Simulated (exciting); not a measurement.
# Core excitons at the Ga K edge of GaN

How far do the exchange and direct terms reshape the Ga K edge of GaN?

Method: X-ray absorption, core-level Bethe-Salpeter equation, exchange and statically screened direct term, Tamm-Dancoff, all-electron LAPW+lo LDA, in exciting sodium.

Report form: the programs' logs are mostly left out.

## (1) Set-up

It takes space group F-43m (No. 216, cubic). Conventional cell: a = 4.507 Å, b = 4.507 Å, c = 4.507 Å, α = 90.00°, β = 90.00°, γ = 90.00°. Ga has 4 N at 1.95 Å nearest. N has 4 Ga at 1.95 Å nearest. Farther neighbours and most contacts between anions are not listed.

As a file:

```cif
data_structure
_symmetry_space_group_name_H-M 'F-43m'
_symmetry_Int_Tables_number 216
_cell_length_a 4.5070
_cell_length_b 4.5070
_cell_length_c 4.5070
_cell_angle_alpha 90.000
_cell_angle_beta 90.000
_cell_angle_gamma 90.000
_cell_volume 91.55
loop_
_atom_site_label
_atom_site_type_symbol
_atom_site_symmetry_multiplicity
_atom_site_Wyckoff_symbol
_atom_site_fract_x
_atom_site_fract_y
_atom_site_fract_z
_atom_site_occupancy
Ga1 Ga 4 a 0.00000 0.00000 0.00000 1
N1 N 4 d 0.25000 0.25000 0.75000 1
```

Differences between curves are given as r.m.s. difference over r.m.s. height.

## (2) The self-consistent potential

The species files are the program's own, with muffin-tin radii set in the input.

Contents of input.xml:

```
<input>
  <title>GaN</title>
  <structure speciespath="." autormt="false" epslat="1.0e-5">
    <crystal>
      <basevect>0.0000000000 4.2584989691 4.2584989691</basevect>
      <basevect>4.2584989691 0.0000000000 4.2584989691</basevect>
      <basevect>4.2584989691 4.2584989691 0.0000000000</basevect>
    </crystal>
    <species speciesfile="Ga.xml" rmt="2.074">
      <atom coord="0.0000000000 0.0000000000 0.0000000000"/>
    </species>
    <species speciesfile="N.xml" rmt="1.504">
      <atom coord="0.2500000000 0.2500000000 0.2500000000"/>
    </species>
  </structure>
  <groundstate do="fromscratch" xctype="LDA_PW" ngridk="6 6 6" rgkmax="7" gmaxvr="14" nempty="8" swidth="0.001" maxscl="100" epsengy="1e-5"/>
</input>
```

The run is started by

```console
$ OMP_NUM_THREADS=1 mpirun -n 2 exciting
```

It took 16 s on 2 MPI ranks of Arm Neoverse V1, shared host.

The mesh shows a gap of 1.73 eV. Core levels (Dirac, from the valence top):

```csv
atom,level,energy (eV)
Ga,2s1/2,-1253.2
Ga,2p1/2,-1110.0
Ga,2p3/2,-1082.4
Ga,3s1/2,-141.2
Ga,3p1/2,-94.9
Ga,3p3/2,-91.3
N,1s1/2,-371.9
```

## (3) A richer basis for the empty states

Each species file gets more local orbitals, built from u and its energy derivative at 0.15 Ha and u at 0.9 Ha.

input.xml is that of step 2.

Contents of SPECIES.xml, added lines:

```
<lo l="L">  <!-- L = 0, 1, 2 -->
  <wf matchingOrder="0" trialEnergy="0.1500" searchE="false"/>
  <wf matchingOrder="1" trialEnergy="0.1500" searchE="false"/>
  <wf matchingOrder="0" trialEnergy="0.9000" searchE="false"/>
</lo>
```

The run is started by

```console
$ OMP_NUM_THREADS=1 mpirun -n 2 exciting
```

The job ended after 18 s (2 MPI ranks).

Against the first ground state the total energy moves by -4 meV an atom and the gap by 0.00 eV.

## (4) Screening, kernels and BSE for Ga atom 1

The absorber has 4 N at 1.95 Å (tetrahedral, site symmetry -43m).

input.xml: that of step 3 with these lines changed.

```diff
@@ -15,3 +15,20 @@
   </structure>
-  <groundstate do="fromscratch" xctype="LDA_PW" ngridk="6 6 6" rgkmax="7" gmaxvr="14" nempty="8" swidth="0.001" maxscl="100" epsengy="1e-5"/>
+  <groundstate do="skip" xctype="LDA_PW" ngridk="6 6 6" rgkmax="7" gmaxvr="14" nempty="8" swidth="0.001" maxscl="100" epsengy="1e-5"/>
+  <xs xstype="BSE" ngridk="6 6 6" ngridq="6 6 6" vkloff="0.097 0.273 0.493" rgkmax="7" nempty="15" gqmax="3" lmaxapwwf="5" lmaxemat="2" broad="0.03344" tevout="true">
+    <energywindow intv="374.519 376.136" points="439"/>
+    <screening screentype="full" nempty="30"/>
+    <BSE xas="true" xasspecies="1" xasatom="1" xasedge="K" bsetype="singlet" nstlxas="1 11"/>
+    <qpointset>
+      <qpoint>0 0 0</qpoint>
+    </qpointset>
+    <plan>
+      <doonly task="xsgeneigvec"/>
+      <doonly task="writepmatxs"/>
+      <doonly task="scrgeneigvec"/>
+      <doonly task="scrwritepmat"/>
+      <doonly task="screen"/>
+      <doonly task="scrcoulint"/>
+      <doonly task="exccoulint"/>
+    </plan>
+  </xs>
 </input>
```

Contents of input.xml for the last start (plan only):

```
  <plan>
    <doonly task="bse"/>
  </plan>
```

The run is started by

```console
$ OMP_NUM_THREADS=1 mpirun -n 2 exciting
$ OMP_NUM_THREADS=2 exciting
```

Wall time 26 min (2 MPI ranks).

Wall time by task: xsgeneigvec 8.8 s, writepmatxs 17 s, scrgeneigvec 8.4 s, scrwritepmat 2.7 s, screen 4.3 min, scrcoulint 13 min, exccoulint 6.3 min, bse 88 s.

The Ga K spectrum of Ga atom 1 (energy from the Kohn–Sham onset, core level to the lowest empty state found on the meshes used, 10203.18 eV; the ground-state mesh sets it, and the shifted mesh has its lowest transition 0.54 eV above it; Im ε scaled to the maximum of the singlet run; cut below the end of the band set):

```
E (eV)  Im ε
  -4.5  0.03
  -4.0  0.03
  -3.5  0.03
  -3.0  0.04
  -2.5  0.04
  -2.0  0.05
  -1.5  0.06
  -1.0  0.08
  -0.5  0.10
   0.0  0.14
   0.5  0.21
   1.0  0.32
   1.5  0.43
   2.0  0.48
   2.5  0.47
   3.0  0.46
   3.5  0.45
   4.0  0.48
   4.5  0.55
   5.0  0.63
   5.5  0.69
   6.0  0.78
   6.5  0.91
   7.0  1.00
   7.5  0.90
   8.0  0.72
   8.5  0.58
   9.0  0.50
   9.5  0.43
  10.0  0.38
  10.5  0.36
  11.0  0.37
  11.5  0.38
  12.0  0.37
  12.5  0.35
  13.0  0.31
  13.5  0.28
  14.0  0.25
  14.5  0.24
  15.0  0.25
  15.5  0.28
  16.0  0.31
  16.5  0.35
  17.0  0.38
  17.5  0.42
  18.0  0.47
  18.5  0.54
```

Maxima (height): 2.2 eV (0.48), 7.0 eV (1.00) and 11.7 eV (0.38).

The Hamiltonian has 4752 rows. The lowest groups of eigenvalues and the brightest ones, on the scale above (the program counts from the shifted mesh's onset, 0.54 eV higher). Core spinors bring spin-forbidden partners, so dark means forbidden by spin or by symmetry, and the shifted mesh splits states that symmetry would keep together:

| energy (eV) | states within 10 meV | relative strength |
| --- | --- | --- |
| 0.129 | 2 | 0.0018 |
| 0.562 | 2 | 0.0047 |
| 0.803 | 2 | 0.012 |
| 0.960 | 2 | 0.013 |
| 1.119 | 2 | 0.017 |
| 1.269 | 2 | 0.24 |
| 1.383 | 2 | 0.41 |
| 6.877 | 2 | 0.70 |
| 6.929 | 2 | 1.00 |
| 6.963 | 2 | 0.89 |
| 7.025 | 2 | 0.59 |
| 7.109 | 2 | 0.44 |

## (5) Independent particles

input.xml: that of step 4 with these lines changed.

```diff
@@ -19,3 +19,3 @@
     <screening screentype="full" nempty="30"/>
-    <BSE xas="true" xasspecies="1" xasatom="1" xasedge="K" bsetype="singlet" nstlxas="1 11"/>
+    <BSE xas="true" xasspecies="1" xasatom="1" xasedge="K" bsetype="IP" nstlxas="1 11"/>
     <qpointset>
@@ -24,9 +24,3 @@
     <plan>
-      <doonly task="xsgeneigvec"/>
-      <doonly task="writepmatxs"/>
-      <doonly task="scrgeneigvec"/>
-      <doonly task="scrwritepmat"/>
-      <doonly task="screen"/>
-      <doonly task="scrcoulint"/>
-      <doonly task="exccoulint"/>
+      <doonly task="bse"/>
     </plan>
```

The run is started by

```console
$ OMP_NUM_THREADS=2 exciting
```

Run time: 1.5 s. Hardware: 2 threads.

Maxima (height): 8.9 eV (0.85). The spectrum differs from the singlet run by 57 % r.m.s. Moving the earlier curve by +2.7 eV leaves 24 %. The highest maximum lies at 8.9 eV (0.85), against 7.0 eV (1.00).

## (6) Exchange alone

input.xml: that of step 5 with these lines changed.

```diff
@@ -19,3 +19,3 @@
     <screening screentype="full" nempty="30"/>
-    <BSE xas="true" xasspecies="1" xasatom="1" xasedge="K" bsetype="IP" nstlxas="1 11"/>
+    <BSE xas="true" xasspecies="1" xasatom="1" xasedge="K" bsetype="RPA" nstlxas="1 11"/>
     <qpointset>
```

The run is started by

```console
$ OMP_NUM_THREADS=2 exciting
```

Elapsed: 87 s, on 2 threads.

Maxima (height): 8.9 eV (0.85). The spectrum is that of the independent-particle run within 1 %.

## (7) Direct term alone

input.xml: that of step 6 with these lines changed.

```diff
@@ -19,3 +19,3 @@
     <screening screentype="full" nempty="30"/>
-    <BSE xas="true" xasspecies="1" xasatom="1" xasedge="K" bsetype="RPA" nstlxas="1 11"/>
+    <BSE xas="true" xasspecies="1" xasatom="1" xasedge="K" bsetype="triplet" nstlxas="1 11"/>
     <qpointset>
```

The run is started by

```console
$ OMP_NUM_THREADS=2 exciting
```

Elapsed: 87 s, on 2 threads.

Maxima (height): 2.2 eV (0.48), 7.0 eV (1.00) and 11.7 eV (0.38). The spectrum is that of the singlet run within 1 %.

## (8) Local-field cutoff

Changed against the first singlet run: cutoff of the kernels (bohr⁻¹) from 3 to 2.

input.xml: that of step 7 with these lines changed.

```diff
@@ -16,6 +16,6 @@
   <groundstate do="skip" xctype="LDA_PW" ngridk="6 6 6" rgkmax="7" gmaxvr="14" nempty="8" swidth="0.001" maxscl="100" epsengy="1e-5"/>
-  <xs xstype="BSE" ngridk="6 6 6" ngridq="6 6 6" vkloff="0.097 0.273 0.493" rgkmax="7" nempty="15" gqmax="3" lmaxapwwf="5" lmaxemat="2" broad="0.03344" tevout="true">
+  <xs xstype="BSE" ngridk="6 6 6" ngridq="6 6 6" vkloff="0.097 0.273 0.493" rgkmax="7" nempty="15" gqmax="2" lmaxapwwf="5" lmaxemat="2" broad="0.03344" tevout="true">
     <energywindow intv="374.519 376.136" points="439"/>
     <screening screentype="full" nempty="30"/>
-    <BSE xas="true" xasspecies="1" xasatom="1" xasedge="K" bsetype="triplet" nstlxas="1 11"/>
+    <BSE xas="true" xasspecies="1" xasatom="1" xasedge="K" bsetype="singlet" nstlxas="1 11"/>
     <qpointset>
@@ -24,3 +24,6 @@
     <plan>
-      <doonly task="bse"/>
+      <doonly task="xsgeneigvec"/>
+      <doonly task="screen"/>
+      <doonly task="scrcoulint"/>
+      <doonly task="exccoulint"/>
     </plan>
```

Contents of input.xml for the last start (plan only):

```
  <plan>
    <doonly task="bse"/>
  </plan>
```

The run is started by

```console
$ OMP_NUM_THREADS=1 mpirun -n 2 exciting
$ OMP_NUM_THREADS=2 exciting
```

Wall time 15 min (2 MPI ranks).

These settings are cheaper. Against the singlet run the r.m.s. difference is 10 %. The highest maximum lies at 6.8 eV (1.03), against 7.0 eV (1.00). The kernels miss the short-range part of the Coulomb interaction, its components above their cutoff.

```csv
E (eV),first run,this run
-4.0,0.03,0.03
-3.0,0.04,0.04
-2.0,0.05,0.05
-1.0,0.08,0.08
0.0,0.14,0.15
1.0,0.32,0.33
2.0,0.48,0.52
3.0,0.46,0.52
4.0,0.48,0.56
5.0,0.63,0.74
6.0,0.78,0.88
7.0,1.00,1.01
8.0,0.72,0.67
9.0,0.50,0.46
10.0,0.38,0.36
11.0,0.37,0.35
12.0,0.37,0.35
13.0,0.31,0.29
14.0,0.25,0.23
15.0,0.25,0.23
16.0,0.31,0.30
17.0,0.38,0.36
18.0,0.47,0.45
```

## (9) The levels of theory side by side

```csv
level,curve passes 0.15 (eV),highest maximum (eV),its height
IP,2.5,8.9,0.85
RPA,2.5,8.9,0.85
direct only,0.1,7.0,1.00
singlet,0.1,7.0,1.00
```

```
E (eV)    IP   RPA  direct only  singlet
  -4.0  0.01  0.01         0.03     0.03
  -3.0  0.02  0.02         0.04     0.04
  -2.0  0.02  0.02         0.05     0.05
  -1.0  0.03  0.03         0.08     0.08
   0.0  0.04  0.04         0.14     0.14
   1.0  0.06  0.06         0.32     0.32
   2.0  0.11  0.11         0.48     0.48
   3.0  0.18  0.18         0.46     0.46
   4.0  0.21  0.21         0.48     0.48
   5.0  0.23  0.23         0.63     0.63
   6.0  0.30  0.30         0.78     0.78
   7.0  0.40  0.40         1.00     1.00
   8.0  0.67  0.67         0.72     0.72
   9.0  0.85  0.85         0.50     0.50
  10.0  0.73  0.73         0.38     0.38
  11.0  0.56  0.56         0.37     0.37
  12.0  0.53  0.53         0.37     0.37
  13.0  0.52  0.52         0.31     0.31
  14.0  0.40  0.40         0.25     0.25
  15.0  0.29  0.29         0.25     0.25
  16.0  0.28  0.28         0.31     0.31
  17.0  0.31  0.31         0.38     0.38
  18.0  0.34  0.34         0.47     0.47
```

## (10) Results

```json
{"absorber and edge": "Ga K, atom 1", "surroundings": "4 N at 1.95 Å (tetrahedral, site symmetry -43m)", "first bright state": "1.27 eV from the Kohn–Sham onset, on this mesh", "highest maximum": "7.0 eV", "cost of the BSE run": "26 min on 2 MPI ranks of Arm Neoverse V1, shared host; the last task ran on as many threads"}
```

**Reading.** Is a core exciton bound? No bright one: the first bright state (over 5 % of the brightest) lies at 1.27 eV from the Kohn–Sham onset and at 0.73 eV from the lowest bare transition of its own mesh; weaker or dark states reach down to 0.13 eV. Exchange alone changes the independent-particle spectrum by 0.0 % r.m.s. Leaving exchange out of the full kernel changes the spectrum by 0.0 % r.m.s. A mesh of 216 points doesn't converge binding energies. The kernel cutoff is low for a compact core orbital, so the effect of exchange is a lower bound. The zero comes from the unshifted 6×6×6 ground-state mesh; it is exact only where the band minimum lies on that mesh. The Kohn–Sham onset, 10203 eV, is no photon energy (tabulated edge of the element: 10367 eV): the scale needs a rigid shift. No quasiparticle correction widens the gap or stretches the bands. Vibrations and energy-dependent lifetimes are left out. The structure is a Materials Project entry, computed there, and may be a hypothetical form.

[Logs are printed without paths, hosts, clocks, repeated set-up lines and the standing remarks that a program may print on its own settings, such as how far it seeks lower states.]

[Hosts, paths, dates, database ids (printed as entryN), source tags and the programs' standing remarks are cut or masked in the printed files.]
